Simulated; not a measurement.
# P_Zn (+2) in a 72-atom cell of ZnO (P6_3mc), part 2 of 2

Aim: the structure, spin and electronic states of P_Zn in ZnO (P6_3mc) with charge +2. The model is a cell of 72 host atoms with 1 Zn taken out and 1 P put in.

Plane-wave PAW DFT, r2SCAN; relaxation and single points of a defect supercell at fixed charge in a uniform background.

So far. Step 2 (Relaxation, r2SCAN): Among the atoms that came to bonding distance: O11–P38 1.57 Å (from 1.97); O35–P38 1.57 Å (from 1.97); O40–P38 1.57 Å (from 1.98).

### 3. Single point on the relaxed structure

Level of this step: plane-wave PAW DFT, r2SCAN; single point of a charged defect supercell on the structure relaxed with r2SCAN; PAW set soft_1.

Defect states can disperse in a cell of this size, so the energy is taken again at a 2×2×2 shifted mesh, on the relaxed structure. This run also reports how far each state near the gap is spread, and the spin density at the nuclei.

The sampling is now a 2×2×2 shifted mesh.

The input, qp2_M1.point/input.yaml:

```yaml
crystal:
  checkpoint: "../qp2_M1.relax.run"
  host: checkpoint
total_charge: 2
basis:
  ecutwfc: 500
  xc_grid: 2
hamiltonian:
  xc: r2scan
  pseudopotentials: { kind: paw, paw: { folder: soft_1 } }
kpoints:
  mp_grid: { grid: [2, 2, 2], shift: [0.5, 0.5, 0.5] }
magnetization:
  spin_polarized: true
  initial_magnetization: 1
  spin_locking: { lock_magnetization: hard }
scf:
  occupations: { method: fermi_dirac, width: 0.01 }
  max_iter: 60
output:
  forces: true
  eigenvalues: true
  charged_corrections:
    epsilon: [5.3, 5.3, 5.34]
    static_epsilon: [10.07, 10.07, 10.93]
    defect_position: [0.444444, 0.555556, 0.500209]
  eigenstates: { localisation: true }
  populations: true
  efg: {}
checkpoint:
  read: "../qp2_M1.relax.run"
  write: "../qp2_M1.point.run"
  compress: false
  write_wavefunctions: false
  write_every: 100000
```

Run with:

```console
dft run input.yaml --threads 4 --pin off --max-ram 15073MiB --backend cpu --events-out ev --progress --plain --runs-dir out
```

Numbers of over 12 decimals in the logs are rounded to 6 here.

Log:

```text
[...]
crystal.checkpoint: the structure is that of <dir>, a `relax` run, at its step 9: its result, under r2scan at a charge of 2 e; 72 atoms read, 0 with a starting moment; crystal.structure_sha256 for this input is
[...]
Crystal: 72 atoms, lattice volume = 850.248 Å³
Basis set: ecut = 500 eV, 21561 PW (Γ), exchange–correlation on 144×144×160 points (8 copies of the dense FFT grid, shifted against one another)
Bands: 392, of which v1, the nominal top of the filled ones, is band 320 counted from 1 (319 counted from 0)
Symmetry: 1 space group operations
[...]
k-points: 4 of 8 (time reversal used)
[...]
Stability of the state it starts from, as read at its close in the collinear treatment: not read, because the mixer in use, unlike msr1, does not test its closes by its own steps (another_mixer); its run was given moments
Starting moments: Σ|m| = 1 μB on 72 of 72 sites; this step starts from the density that it was given
[...]
SCF iter   9: F=-137667.664221 eV  HF=-137667.664221 eV  |F-HF|=1.11e-9  |Δ(HF+E_count)|=   1.02e-8  Δρ=1.43e-6 (↑1.43e-6 ↓1.39e-6)  dr2=4.59e-8  dr2_τ=5.38e-10  dr2_m=5.68e-10  M=1.000 μB ∫|m|=1.020 μB  ethr=1.56e-11  ⟨swp⟩=4.6  Hψ=10566  notcnv=0
SCF 1 converged in 9 iterations: F = -137667.664221 eV  dr2 = 4.59e-8
[...]
this state was not tested for a lower state beside it, because the mixer in use, unlike msr1, does not test its closes by its own steps (another_mixer; see scf.mixing.algorithm and scf.lower_state_search)
SCF converged after 9 iterations
Magnetization: 1.0000 μB (320.0000 up, 319.0000 down)
Absolute magnetization: 1.0389 μB (∫|ρ↑−ρ↓|, with the PAW one-centre terms)
[...]
Per-site moments (μB) at R_I (Å): [(0.00159683, 0.804331), (0.00184442, 0.809409), (0.010164, 0.796212), [... 69 left out ...]
Free energy (F): -137667.664221 eV
[...]
Internal energy: -137667.664221 eV  (E = F + TS)
E sigma→0 (E₀):  -137667.664221 eV
Fermi energy:    9.116697 (↑ 9.752920, ↓ 7.890476) eV
[...]
--- Forces (eV/Å), atoms counted from 1 ---
  atom   1  Zn    -0.01003598     0.00132447     0.00232595
  atom   2  Zn     0.00975703    -0.00603615     0.00319925
  [... 6 atoms left out ...]
  atom   9  Zn    -0.00933844     0.00573458     0.00359426
  [... 1 atom left out ...]
  atom  11  O     -0.00006351    -0.01566213     0.00836727
  [... 1 atom left out ...]
  atom  13  Zn    -0.01308925     0.00535058     0.00850482
  [... 21 atoms left out ...]
  atom  35  O     -0.03214530     0.01856667     0.02041357
  atom  36  O      0.00917628    -0.00338177    -0.00860921
  [... 1 atom left out ...]
  atom  38  P      0.00432630     0.00311599    -0.01775879
  [... 1 atom left out ...]
  atom  40  O      0.00966423    -0.00200055    -0.02663575
  atom  41  Zn    -0.00599177     0.00122322    -0.00446667
  [... 1 atom left out ...]
  atom  43  O      0.01597548     0.00146859     0.01689422
  [... 1 atom left out ...]
  atom  45  Zn    -0.01008529     0.00009292     0.01107977
  [... 27 atoms left out ...]
  max |Σ_I F_I| component: 1.56e-2 eV/Å
--- PAW observables at the nuclei: V_zz in 10²¹ V/m², potentials from the cell's mean, atoms counted from 1 ---
  [... 16 lines on atoms farther from the defect left out ...]
  atom   9  Zn V_zz =   +11.175493   η = 0.0464   by run symmetry: allowed
            electrostatic potential = -3945.448779 V   contact ρ = 169867.679481 e/Å³   contact ρ_s (e/Å³): all electrons +0.700770, valence +0.702102
  [... 2 lines on atoms farther from the defect left out ...]
  atom  11  O  V_zz =    +9.115251   η = 0.0618   by run symmetry: allowed
[...]
atom  13  Zn V_zz =   +10.287318   η = 0.0598   by run symmetry: allowed
[...]
atom  35  O  V_zz =    +9.216529   η = 0.0563   by run symmetry: allowed
[...]
atom  36  O  V_zz =    -0.483650   η = 0.1704   by run symmetry: allowed
[...]
atom  38  P  V_zz =    -0.063094   η = 0.9815   by run symmetry: allowed
[...]
atom  40  O  V_zz =    +9.165556   η = 0.0032   by run symmetry: allowed
[...]
atom  41  Zn V_zz =   +11.106056   η = 0.0484   by run symmetry: allowed
[...]
atom  43  O  V_zz =    +9.129990   η = 0.0583   by run symmetry: allowed
[...]
atom  45  Zn V_zz =   +10.354373   η = 0.0608   by run symmetry: allowed
[...]
F Makov-Payne    = n/a  (the rows are of the electrons' constant alone; dft place-levels tells what screens the charge)
[...]
--- Band table (eV; the first three rows and the last of 8) ---
[...]
[... further k-points left out ...]
--- Löwdin populations: 72 sites ---
  site symbol       q [e]    m [muB]
     0     Zn     10.5178     0.0130
     1     Zn     10.5265     0.0129
  [... 6 atoms left out ...]
     8     Zn     10.5340     0.0186
  [... 1 atom left out ...]
    10      O      6.9670     0.0071
  [... 1 atom left out ...]
    12     Zn     10.5341     0.0196
  [... 21 atoms left out ...]
    34      O      6.9678     0.0074
    35      O      7.3157     0.0104
  [... 1 atom left out ...]
    37      P      2.8985     0.0075
  [... 1 atom left out ...]
    39      O      6.9707     0.0061
    40     Zn     10.5339     0.0186
  [... 1 atom left out ...]
    42      O      6.9671     0.0071
  [... 1 atom left out ...]
    44     Zn     10.5343     0.0197
  [... 27 atoms left out ...]
  spilling = 0.009220 (of n_electrons = 639.000000)
```

It took 8.4 min on 4 threads of Arm Neoverse V1, shared host; peak memory 8.2 GiB.

Under r2SCAN at a 2×2×2 shifted mesh the largest force component on this structure is 0.03 eV/Å.

From eigenstates.tsv, first k-point; energies on the run's zero. The participation number counts the atoms that a state is spread over, of 72; bands count from 0.

```csv
spin,band,energy (eV),occupation,participation,largest share on,share
down,313,6.463,1.00,44.7,O4,0.05
down,314,6.539,1.00,46.5,O23,0.04
down,315,6.552,1.00,45.9,O31,0.05
down,316,6.579,1.00,42.9,O39,0.05
down,317,6.681,1.00,49.6,O20,0.04
down,318,6.808,1.00,39.1,O55,0.05
down,319,9.428,0.00,69.2,O51,0.02
down,320,10.244,0.00,55.3,Zn14,0.03
down,321,10.317,0.00,56.9,Zn30,0.03
down,322,10.581,0.00,67.4,Zn9,0.02
down,323,11.147,0.00,52.7,Zn13,0.04
up,314,6.521,1.00,46.4,O23,0.04
up,315,6.535,1.00,45.7,O31,0.05
up,316,6.561,1.00,42.9,O39,0.05
up,317,6.663,1.00,49.6,O20,0.04
up,318,6.791,1.00,39.1,O55,0.05
up,319,9.383,1.00,68.9,O51,0.02
up,320,10.197,0.00,55.1,Zn14,0.04
up,321,10.275,0.00,56.8,Zn30,0.03
up,322,10.539,0.00,67.3,Zn9,0.02
up,323,11.103,0.00,52.6,Zn13,0.04
up,324,11.216,0.00,55.8,O28,0.03
```

Valence electrons by atom (Löwdin), nearest atoms first, with the excess over far atoms of the same element, which can also hold differences between inequivalent host sites (the log counts sites from 0):

```
atom  distance from the centre (Å)  electrons  excess
 P38                          0.02      2.898       -
 O43                          1.56      6.967  -0.338
 O11                          1.56      6.967  -0.338
 O35                          1.57      6.968  -0.337
 O40                          1.59      6.971  -0.334
 O36                          3.26      7.316   0.011
Zn13                          3.29     10.534   0.009
Zn45                          3.29     10.534   0.009
```

The atoms' spheres hold 0.43 of the 1 μB, none over 0.02 μB.

Contact couplings A = (2/3) μ0 ge μB gN μN ρs / (2S h), for each element's most abundant magnetic isotope:

```
atom  isotope  distance from the centre (Å)  contact spin density (e/Å³)  A (MHz)
 P38      31P                          0.02                        0.361     96.8
 O51      17O                          4.98                        0.623    -55.9
 O27      17O                          4.98                        0.607    -54.5
 O59      17O                          4.98                        0.605    -54.4
 O35      17O                          1.57                        0.543    -48.8
Zn30     67Zn                          3.32                         1.13     46.8
Zn62     67Zn                          3.32                         1.12     46.7
Zn70     67Zn                          3.31                         1.12     46.5
 Zn6     67Zn                          3.31                         1.11     46.3
 O43      17O                          1.56                        0.506    -45.5
```

From the caveats of place-levels on the r2SCAN run of this state at a 2×2×2 shifted mesh, each cut to its opening words:

- charge +2 (1 μB): how wide its charge is, is not read beside other atoms or cores, and a band state would take no correction
- charge +2 (1 μB): its alignment with the host at atomic sites is doubtful: the mean over the far sites moves by -0.0785 eV from their farther parts to their nearer, more than [...]
- charge +2 (1 μB): its displacements don't fall off away from the defect: farther atoms stand 0.012 Å off the host's places
- charge +2 (1 μB): its moments are held at its close (magnetization.spin_locking), by a field of 0.267 eV a Bohr magneton, and its energy and levels are of the state that this [...]
- charge +2 (1 μB): flagged: stability check not made

### 4. Results

```json
{
  "charge": "+2",
  "total moment": "1.00 μB, locked in the input",
  "energy gained in the first finished relaxation of this state as set up": "5.50 eV, from the randomly displaced start",
  "largest displacement from the ideal sites": "0.41 Å",
  "neighbours of P38": "O 1.57, O 1.57, O 1.57, O 1.57, O 3.28, Zn 3.28, Zn 3.28, Zn 3.28, Zn 3.31, Zn 3.31, Zn 3.31, Zn 3.31, Zn 3.31, Zn 3.31 Å",
  "move of P38 off its site": "0.02 Å",
  "states at the filling edge": "highest filled above lowest empty"
}
```

**Reading.** At charge +2 the cell relaxes by 5.50 eV from its start (a figure that depends in part on that start) in its first finished relaxation; after the last one (r2SCAN) atoms stand up to 0.41 Å from the ideal sites. place-levels (r2SCAN) holds charge +2 at 1 μB, and puts (+2/+1) at 2.52 eV (no change of the lowest state) above the valence top, with a gap of 1.23 eV. The energy fell by 5.504 eV from the randomly displaced start; against the sites as typed, O43 ends farthest off, by 0.41 Å, once the mean shift is taken out. Against a neutral run at the same places, place-levels reads the difference in charge as wide (3.42 Å where it is widest against the cell, wide from 1.46 Å); the carrier so read can be that of either run. Under r2SCAN at a 2×2×2 shifted mesh, the highest filled level lies above the lowest empty one, over k-points or spin channels, under a smearing of 0.01 eV. Under r2SCAN the spin or a carrier reads as spread out; as far as it is, those hyperfine couplings shrink as the cell grows and aren't those of a centre alone. Keep in mind: r2SCAN makes the gap too small and tends to spread out bound carriers.

[Logs are printed without paths, hosts, clocks, repeated set-up lines and the standing remarks that a program may print on its own settings, such as how far it seeks lower states.]

[Hosts, paths, dates, database ids (printed as entryN), source tags and the programs' standing remarks are cut or masked in the printed files.]

[A defect's name tells the site on which it was built; relaxed atoms can leave that site.]

[For some hosts the program warned that the k-mesh of the response run may be too coarse for force constants and the static dielectric constant; such warnings are not shown here.]
